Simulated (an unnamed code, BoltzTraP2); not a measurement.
## BP: band edges, effective masses and transport

Wanted: the gap, valleys, effective masses and constant-relaxation-time transport of BP.

Main program and level: unnamed code; DFT LDA, scalar-relativistic, plane waves, PAW.

### 1. Set-up

Symmetry: P6_3mc, No. 186, hexagonal system. The conventional cell has a = 3.188 Å, b = 3.188 Å, c = 5.290 Å, α = 90.00°, β = 90.00°, γ = 120.00°. Nearest to B lie 4 P at 1.96 to 1.98 Å. Nearest to P lie 4 B at 1.96 to 1.98 Å. Farther neighbours are not listed.

### 2. A first look on a coarse mesh

A coarse mesh with broad smearing shows cheaply whether there is a gap and how far the cell is from rest. The later settings follow from it.

input.yaml reads:

```yaml
crystal:
  lattice:
    - [3.188316, 0.0, 0.0]
    - [-1.594158, 2.761162, 0.0]
    - [0.0, 0.0, 5.290074]
  atoms:
    - { symbol: B, position: [0.666667, 0.333333, 0.500407] }
    - { symbol: B, position: [0.333333, 0.666667, 0.000407] }
    - { symbol: P, position: [0.666667, 0.333333, 0.874593] }
    - { symbol: P, position: [0.333333, 0.666667, 0.374593] }
kpoints:
  mp_grid: { grid: [6, 6, 4] }
hamiltonian:
  xc: lda
scf:
  occupations: { method: gaussian, width: 0.1 }
output:
  forces: true
  stress: true
  eigenvalues: true
```

Command:

```console
$ dft run input.yaml --threads 2 --pin off --max-ram 5120MiB --backend cpu --events-out ev --progress --plain --runs-dir out
```

Numbers of over 12 decimals in the logs are rounded to 6 here.

Log:

```text
Warning: the atoms were moved onto the symmetric positions of the space group found under crystal.symmetry.tolerance 1.0e-5 (fractional; no operation is sought that the atoms, as they stand in a round, miss by more than twice it, and no atom is moved by as much as it), and the run uses the moved positions. Before a round's move an operation carried an atom to 3.19e-6 Å from where it should land, the largest such dist [...]
Engine: dft, x86_64-unknown-linux-gnu
Pseudopotentials: kind: paw
Pseudopotential: B, paw, valence charge 3, recommended cutoff 420 eV (normal), B.paw
Pseudopotential: P, paw, valence charge 5, recommended cutoff 420 eV (normal), P.paw
Functional definition: SPW92
  exchange = slater_x
  correlation = pw_c
Crystal: 4 atoms, lattice volume = 46.571 Å³
Basis set: ecut = 420 eV, 917 PW (Γ)
Bands: 12, of which v1, the nominal top of the filled ones, is band 8 counted from 1 (7 counted from 0)
Symmetry: 12 space group operations
Space group: P63mc (ITA 186), of the structure as read, at distance tolerance 3.6e-5 Å
k-points: 21 of 144 (time reversal used)
Non-local potential: B, projectors of the file, l = 0: 2, l = 1: 2, l = 2: 1
Non-local potential: P, projectors of the file, l = 0: 2, l = 1: 2, l = 2: 2
PAW form: soft (Blöchl's): semilocal exchange-correlation on the pseudo side does not see the compensation charge
PAW frozen core: B, regenerated for the run's functional, and the local potential with it (the file was generated under x = pbe(κ = 0.804, μ = 0.219515), c = pbe(β = 0.066725))
PAW frozen core: P, regenerated for the run's functional, and the local potential with it (the file was generated under x = pbe(κ = 0.804, μ = 0.219515), c = pbe(β = 0.066725))
PAW one-centre angular grid: B, 110 points (default); XC on 64 Gauss nodes
PAW one-centre angular grid: P, 110 points (default); XC on 64 Gauss nodes
Initial density: superposition of atomic densities (neutral atoms: chi_scale 0, normalization atom), corrected by the library's trained network
Initial wavefunctions: pseudopotential atomic-orbital guess
Functional: x = slater, c = lda
SCF iter   1: F=—  HF=-1753.198285 eV  |F-HF|=—  |Δ(HF+E_count)|=         —  Δρ=4.91e-3  dr2=7.88e-3  ethr=1.77e-3  ⟨swp⟩=6.0  Hψ=1793  notcnv=0
preconditioner: auto → none  [insulator: Δε(μ)=0.905 eV  Ē_g=10.668 eV  σ=0.100 eV  W_gap=1.00  n_scr=8 (ndim 8)  ℏωp=21.8 eV  f_vac=0.000  D(μ)=0.00/eV (n_scr^D=0)  ε∞_Penn≈5.2]
SCF iter   2: F=—  HF=-1753.196948 eV  |F-HF|=—  |Δ(HF+E_count)|=   1.34e-3  Δρ=2.15e-3  dr2=1.13e-3  ethr=4.93e-5  ⟨swp⟩=2.1  Hψ=588  notcnv=0
SCF iter   3: F=—  HF=-1753.196706 eV  |F-HF|=—  |Δ(HF+E_count)|=   2.42e-4  Δρ=8.92e-4  dr2=1.84e-4  ethr=7.09e-6  ⟨swp⟩=2.6  Hψ=422  notcnv=0
SCF iter   4: F=—  HF=-1753.196673 eV  |F-HF|=—  |Δ(HF+E_count)|=   3.32e-5  Δρ=5.93e-5  dr2=1.56e-6  ethr=1.15e-6  ⟨swp⟩=1.0  Hψ=253  notcnv=0
SCF iter   5: F=—  HF=-1753.196676 eV  |F-HF|=—  |Δ(HF+E_count)|=   2.78e-6  Δρ=1.36e-5  dr2=3.79e-8  ethr=9.75e-9  ⟨swp⟩=2.0  Hψ=419  notcnv=0
SCF iter   6: F=-1753.196676 eV  HF=-1753.196676 eV  |F-HF|=8.00e-10  |Δ(HF+E_count)|=   7.01e-9  Δρ=2.30e-6  dr2=1.79e-9  ethr=2.37e-10  ⟨swp⟩=3.5  Hψ=1199  notcnv=0
SCF 1 converged in 6 iterations: F = -1753.196676 eV  dr2 = 1.79e-9
  greatest PAW one-centre occupation: 0.770 electrons in one spin orbital (limit 2), on the P atom at site 3 (counted from 0), in its partial waves of l = 0
SCF converged after 6 iterations
Free energy (F): -1753.196676 eV
Harris-Foulkes:  -1753.196676 eV  (|F-HF|=8.00e-10)
Internal energy: -1753.196676 eV  (E = F + TS)
E sigma→0 (E₀):  -1753.196676 eV
Fermi energy:    9.861171 eV
--- Per-component energies (eV) ---
  E_band       = 42.071249
  E_kinetic    = 244.529446
  E_local      = -141.128330  (includes V_loc(G=0)·N_el)
  E_nonlocal   = 93.768851
  E_hartree    = 34.548965
  E_xc         = -188.955864
  E_vxc        = -201.292791  (∫ρ·V_xc dr)
  E_paw        = -1225.353848  (= ΣΔE_a)
  E_vpaw       = -22.903862  (= ΣTr[D̂ρ^β])
  E_aug_tail   = -0.000000  (compensation charges beyond the density's cutoff)
  E_ewald      = -570.932267
  E_core_change = 0.326372  (= ΣΔE_core)
  E_smearing   = -0.000000  (= −TS)
  E_closure    = -0.000000  (closes the sum)
  Σ components = -1753.196676   (vs F -1753.196676, Δ=0.00e0)
--- Forces (eV/Å), atoms counted from 1 ---
  atom   1  B      0.00000000    -0.00000000    -0.01942235
  atom   2  B      0.00000000     0.00000000    -0.01942235
  atom   3  P     -0.00000000    -0.00000000     0.01941740
  atom   4  P      0.00000000     0.00000000     0.01941740
  max |Σ_I F_I| component: 9.90e-6 eV/Å
--- Stress (GPa, compression-positive) ---
       -4.507348      -0.000000       0.000000
        0.000000      -4.507348      -0.000000
        0.000000      -0.000000      -4.884125
  P = ⅓ Tr σ = -4.6329 GPa (-46.329 kbar)
--- Band table (eV; the first three rows and the last of 21) ---
  k-point 0: bands = [... 4 lower, 7.2989, 8.9697, 9.4071, 9.4071, 12.1249, 12.1249, 12.5704, 12.6095]
  k-point 1: bands = [... 4 lower, 7.5165, 7.5165, 8.9372, 8.9372, 12.5780, 12.5780, 12.7450, 13.1272]
  k-point 2: bands = [... 4 lower, 8.1242, 8.1242, 8.1242, 8.1242, 13.0657, 13.0657, 13.5260, 13.5260]
  k-point 20: bands = [... 4 lower, 2.8982, 2.8982, 6.5610, 6.5610, 12.5265, 12.5265, 14.1679, 14.1680]
```

Elapsed: 4.6 s, on 2 threads of Intel Xeon Platinum 8259CL at 2.50GHz (Skylake/Cascade Lake), shared host; peak memory 0.35 GiB.

A gap read on the k-mesh alone can miss the band edges.

Numbers from this step:

- free energy: -1753.1967 eV
- pressure: -4.633 GPa
- energy per atom: -438.2992 eV
- volume per atom: 11.64 Å³
- VBM k: 0, 0, 0
- CBM k: 0.3333, 0.3333, 0
- gap on the ground-state mesh: 0.9082 eV
- direct gap on the ground-state mesh: 2.718 eV

The cell starts stretched (-4.6 GPa), and the mesh shows a gap of 0.91 eV.

### 3. Relaxation

Band edges move by tens of meV for each per cent of volume, so cell and ions are relaxed before anything is read from the bands.

input.yaml, the sections that differ from step 2:

```yaml
kpoints:
  mp_grid: { grid: [12, 12, 6] }
scf:
  occupations: { method: gaussian, width: 0.02 }
relax:
  adjacent_minimum: "off"
  f_tol: 0.005
  max_steps: 80
  cell: { stress_tol: 0.05 }
# crystal, hamiltonian, output: as in step 2
```

Log:

```text
[...]
Crystal: 4 atoms, lattice volume = 46.571 Å³
Basis set: ecut = 420 eV, 917 PW (Γ)
Bands: 12, of which v1, the nominal top of the filled ones, is band 8 counted from 1 (7 counted from 0)
Symmetry: 12 space group operations
[...]
k-points: 76 of 864 (time reversal used)
[...]
SCF iter   1: F=—  HF=-1753.219190 eV  |F-HF|=—  |Δ(HF+E_count)|=         —  Δρ=4.96e-3  dr2=8.27e-3  ethr=1.77e-3  ⟨swp⟩=6.3  Hψ=6709  notcnv=0
[...]
SCF iter   6: F=-1753.217460 eV  HF=-1753.217460 eV  |F-HF|=1.46e-9  |Δ(HF+E_count)|=   5.37e-9  Δρ=2.29e-6  dr2=2.34e-9  ethr=2.39e-10  ⟨swp⟩=3.1  Hψ=4193  notcnv=0
SCF 1 converged in 6 iterations: F = -1753.217460 eV  dr2 = 2.34e-9
[...]
relax step   1: F+E_penalty+E_count = -1753.21745961 eV  Δ(F+E_penalty+E_count) = +0.000e0 eV  max|allowed force component| = 5.155e-3 eV/Å  Δτ_max = 0.0000 Å  P = -4.715 GPa  Ω = 46.571 Å³  (6 SCF iters, dr2 threshold 1.00e-7 eV, accepted)
Crystal: 4 atoms, lattice volume = 45.837 Å³
Basis set: ecut = 420 eV, 893 PW (Γ)
[...]
iter 1 solved again at ethr=3.20e-5 eV; its pass at ethr=3.10e-3 eV (dr2=5.12e-3 eV) is discarded
[...]
SCF iter   4: F=-1753.233925 eV  HF=-1753.233925 eV  |F-HF|=6.26e-8  |Δ(HF+E_count)|=   7.29e-6  Δρ=3.94e-5  dr2=3.71e-7  ethr=2.50e-9  ⟨swp⟩=4.4  Hψ=5355  notcnv=0
SCF 2 converged in 4 iterations: F = -1753.233925 eV  dr2 = 3.71e-7
relax step   2: F+E_penalty+E_count = -1753.23392503 eV  Δ(F+E_penalty+E_count) = -1.647e-2 eV  max|allowed force component| = 4.619e-3 eV/Å  Δτ_max = 0.0002 Å  P = -2.103 GPa  Ω = 45.837 Å³  energy of the carried Pulay correction = +7.680e-4 eV  (4 SCF iters, dr2 threshold 4.00e-7 eV, accepted)
Crystal: 4 atoms, lattice volume = 45.262 Å³
Basis set: ecut = 420 eV, 881 PW (Γ)
[...]
SCF iter   4: F=-1753.238190 eV  HF=-1753.238190 eV  |F-HF|=4.14e-8  |Δ(HF+E_count)|=   4.65e-6  Δρ=3.30e-5  dr2=2.54e-7  ethr=2.50e-9  ⟨swp⟩=4.0  Hψ=5193  notcnv=0
SCF 3 converged in 4 iterations: F = -1753.238190 eV  dr2 = 2.54e-7
[...]
relax step   3: F+E_penalty+E_count = -1753.23819029 eV  Δ(F+E_penalty+E_count) = -4.265e-3 eV  max|allowed force component| = 3.050e-3 eV/Å  Δτ_max = 0.0002 Å  P = +0.084 GPa  Ω = 45.262 Å³  energy of the carried Pulay correction = +1.377e-3 eV  (4 SCF iters, dr2 threshold 4.00e-7 eV, accepted)
[...]
relax step   4: F+E_penalty+E_count = -1753.23817310 eV  Δ(F+E_penalty+E_count) = +1.719e-5 eV  max|allowed force component| = 8.582e-4 eV/Å  Δτ_max = 0.0002 Å  P = +0.000 GPa  Ω = 45.284 Å³  energy of the carried Pulay correction = +1.354e-3 eV  (3 SCF iters, dr2 threshold 2.53e-8 eV, accepted)
[...]
relax step   5: F+E_penalty+E_count = -1753.23697387 eV  Δ(F+E_penalty+E_count) = +1.199e-3 eV  max|allowed force component| = 8.414e-4 eV/Å  Δτ_max = 0.0000 Å  P = -0.035 GPa  Ω = 45.284 Å³  stress off target by 5.45e-2 GPa  SCF on the basis re-selected at this cell (its energy is not comparable with the rows above)  (5 SCF iters)
[...]
relax step   6: F+E_penalty+E_count = -1753.23698529 eV  Δ(F+E_penalty+E_count) = -1.143e-5 eV  max|allowed force component| = 2.860e-4 eV/Å  Δτ_max = 0.0001 Å  P = -0.001 GPa  Ω = 45.275 Å³  energy of the carried Pulay correction = +9.553e-6 eV  (3 SCF iters, dr2 threshold 7.41e-9 eV, accepted)
[...]
SCF iter   1: F=—  HF=-1753.236973 eV  |F-HF|=—  |Δ(HF+E_count)|=         —  Δρ=3.82e-6  dr2=4.21e-9  ethr=3.60e-7  ⟨swp⟩=3.1  Hψ=9340  notcnv=0
eigensolver tolerance schedule: the retry pair's looser diagonalisation over-reported the residual by 13688.74 of it (diagonalisation noise at an unbounded share of the residual, at the tolerance the schedule requests for it); recorded, not acted on — ethr = c·dr2/N_el stays at c = 1.0e-1
[...]
SCF iter   2: F=—  HF=-1753.236973 eV  |F-HF|=—  |Δ(HF+E_count)|=   7.73e-8  Δρ=1.69e-6  dr2=5.42e-10  ethr=2.63e-11  ⟨swp⟩=2.8  Hψ=1775  notcnv=0
SCF iter   3: F=-1753.236973 eV  HF=-1753.236973 eV  |F-HF|=4.55e-12  |Δ(HF+E_count)|=  6.14e-12  Δρ=3.85e-7  dr2=3.07e-11  ethr=1.00e-12  ⟨swp⟩=4.7  Hψ=4438  notcnv=0
SCF 7 converged in 3 iterations: F = -1753.236973 eV  dr2 = 3.07e-11
relax step   7: F+E_penalty+E_count = -1753.23697279 eV  Δ(F+E_penalty+E_count) = +1.251e-5 eV  max|allowed force component| = 2.733e-4 eV/Å  Δτ_max = 0.0000 Å  P = -0.001 GPa  Ω = 45.275 Å³  stress off target by 1.54e-3 GPa  SCF on the basis re-selected at this cell (its energy is not comparable with the rows above)  (3 SCF iters)
[...]
SCF converged after 3 iterations
Free energy (F): -1753.236973 eV
[...]
Internal energy: -1753.236973 eV  (E = F + TS)
E sigma→0 (E₀):  -1753.236973 eV
Fermi energy:    10.201029 eV
[...]
--- Forces (eV/Å), atoms counted from 1 ---
  atom   1  B      0.00000000    -0.00000000    -0.00027283
  atom   2  B      0.00000000     0.00000000    -0.00027283
  atom   3  P      0.00000000    -0.00000000     0.00027372
  atom   4  P      0.00000000     0.00000000     0.00027372
  max |Σ_I F_I| component: 1.77e-6 eV/Å
--- Stress (GPa, compression-positive) ---
       -0.001539      -0.000000      -0.000000
        0.000000      -0.001539       0.000000
       -0.000000       0.000000      -0.000624
  P = ⅓ Tr σ = -0.0012 GPa (-0.012 kbar)
--- Band table (eV; the first three rows and the last of 76) ---
  k-point 0: bands = [... 4 lower, 7.6481, 9.3441, 9.8085, 9.8085, 12.5379, 12.5379, 13.0070, 13.1596]
  k-point 1: bands = [... 4 lower, 7.7478, 8.3866, 9.5708, 9.5708, 12.7592, 12.7592, 13.2180, 13.3893]
  k-point 2: bands = [... 4 lower, 8.0387, 8.0387, 9.0478, 9.0478, 13.2844, 13.2844, 13.3786, 13.6721]
  k-point 75: bands = [... 4 lower, 3.1047, 3.1047, 6.8895, 6.8895, 12.9768, 12.9768, 14.5477, 14.5477]
--- Relaxed structure (5 steps of the walk, 5 accepted, 2 SCFs on fresh bases) ---
  F+E_penalty+E_count = -1753.23697279 eV   max|allowed force component| = 2.733e-4 eV/Å   (the final SCF, on the basis selected at the relaxed cell)
  cell:  # Å, volume = 45.2752 Å³
    - [3.158263, 0, -3.302509172426103e-18]
    - [-1.579132, 2.735136, 1.6512545862130503e-18]
    - [-5.479544677582805e-18, 0, 5.241227]
  atoms:
    - { symbol: B, position: [0.666667, 0.333333, 0.500474] }
    - { symbol: B, position: [0.333333, 0.666667, 0.00047405] }
    - { symbol: P, position: [0.666667, 0.333333, 0.874526] }
    - { symbol: P, position: [0.333333, 0.666667, 0.374526] }
```

Wall time 14 s (2 threads); peak memory 0.42 GiB.

Step by step:

```tsv
step	energy less that of the first step (eV)	largest force component (eV/Å)	pressure (GPa)	volume (Å³)
1	0.0000	0.0052	-4.72	46.57
2	-0.0165	0.0046	-2.10	45.84
3	-0.0207	0.0031	0.08	45.26
4	-0.0207	0.0009	0.00	45.28
5*	-0.0195	0.0008	-0.03	45.28
6	-0.0195	0.0003	0.00	45.28
7*	-0.0195	0.0003	0.00	45.28
```

Relaxation steps marked * repeat the geometry before them on a plane-wave basis chosen anew for their cell, so energy and pressure can jump there.

The run keeps the 12 symmetry operations that it works with, so distortions that break them were not tested.

```tsv
conventional cell, symmetrised	before	after	change
a (Å)	3.188	3.158	-0.9 %
b (Å)	3.188	3.158	-0.9 %
c (Å)	5.290	5.241	-0.9 %
volume (Å³/atom)	11.64	11.32	-2.8 %
```

Numbers from this step:

- free energy: -1753.2370 eV
- pressure: -0.001234 GPa
- energy per atom: -438.3092 eV
- volume per atom: 11.32 Å³
- gap on the ground-state mesh: 0.7851 eV
- direct gap on the ground-state mesh: 2.729 eV

The relaxation ends with a largest force component of 2.7e-4 eV/Å and a pressure of 0.00 GPa.

### 4. Tight relaxation

The runs that follow take small differences, which need a base closer to rest than an ordinary relaxation gives.

input.yaml reads:

```yaml
crystal:
  lattice:
    - [3.1582631242, 0.0, 0.0]
    - [-1.5791315621, 2.7351360974, 0.0]
    - [0.0, 0.0, 5.2412266013]
  atoms:
    - { symbol: B, position: [0.6666666667, 0.3333333333, 0.5004740495] }
    - { symbol: B, position: [0.3333333333, 0.6666666667, 0.0004740495] }
    - { symbol: P, position: [0.6666666667, 0.3333333333, 0.8745259505] }
    - { symbol: P, position: [0.3333333333, 0.6666666667, 0.3745259505] }
kpoints:
  mp_grid: { grid: [12, 12, 6] }
hamiltonian:
  xc: lda
scf:
  occupations: { method: fixed }
output:
  forces: true
  stress: true
  eigenvalues: true
relax:
  adjacent_minimum: "off"
  f_tol: 0.001
  max_steps: 60
  cell: { stress_tol: 0.01 }
```

Log:

```text
[...]
Crystal: 4 atoms, lattice volume = 45.275 Å³
Basis set: ecut = 420 eV, 881 PW (Γ)
Bands: 12, of which v1, the nominal top of the filled ones, is band 8 counted from 1 (7 counted from 0)
Symmetry: 12 space group operations
[...]
k-points: 76 of 864 (time reversal used)
[...]
--- Relaxed structure (1 steps of the walk, 1 accepted, 1 SCFs on fresh bases) ---
[...]
cell:  # Å, volume = 45.2752 Å³
    - [3.158263, 0.0, 0.0]
    - [-1.579132, 2.735136, 0.0]
    - [0.0, 0.0, 5.2412266013]
  atoms:
    - { symbol: B, position: [0.666667, 0.333333, 0.500474] }
    - { symbol: B, position: [0.333333, 0.666667, 0.0004740495] }
    - { symbol: P, position: [0.666667, 0.333333, 0.8745259505] }
    - { symbol: P, position: [0.333333, 0.666667, 0.374526] }
[key lines of the parts left out:]
SCF converged after 4 iterations
Free energy (F): -1753.236973 eV
Fermi energy:    9.808468 eV
P = ⅓ Tr σ = -0.0012 GPa (-0.012 kbar)
```

It took 4.7 s on 2 threads; peak memory 0.41 GiB; 8.9 s of CPU time.

Little changed from the start: no atom moved by 0.005 Å and no cell edge by 0.1 %.

Numbers from this step:

```yaml
pressure: -0.001240 GPa
```

(Continued in part 2 of 3.)

[Launcher and loader lines and one remark on files are left out of these logs.]

[Logs are printed without paths, hosts, clocks, repeated set-up lines and the standing remarks that a program may print on its own settings, such as how far it seeks lower states.]

[Hosts, paths, dates, database ids (printed as entryN), source tags and the programs' standing remarks are cut or masked in the printed files.]
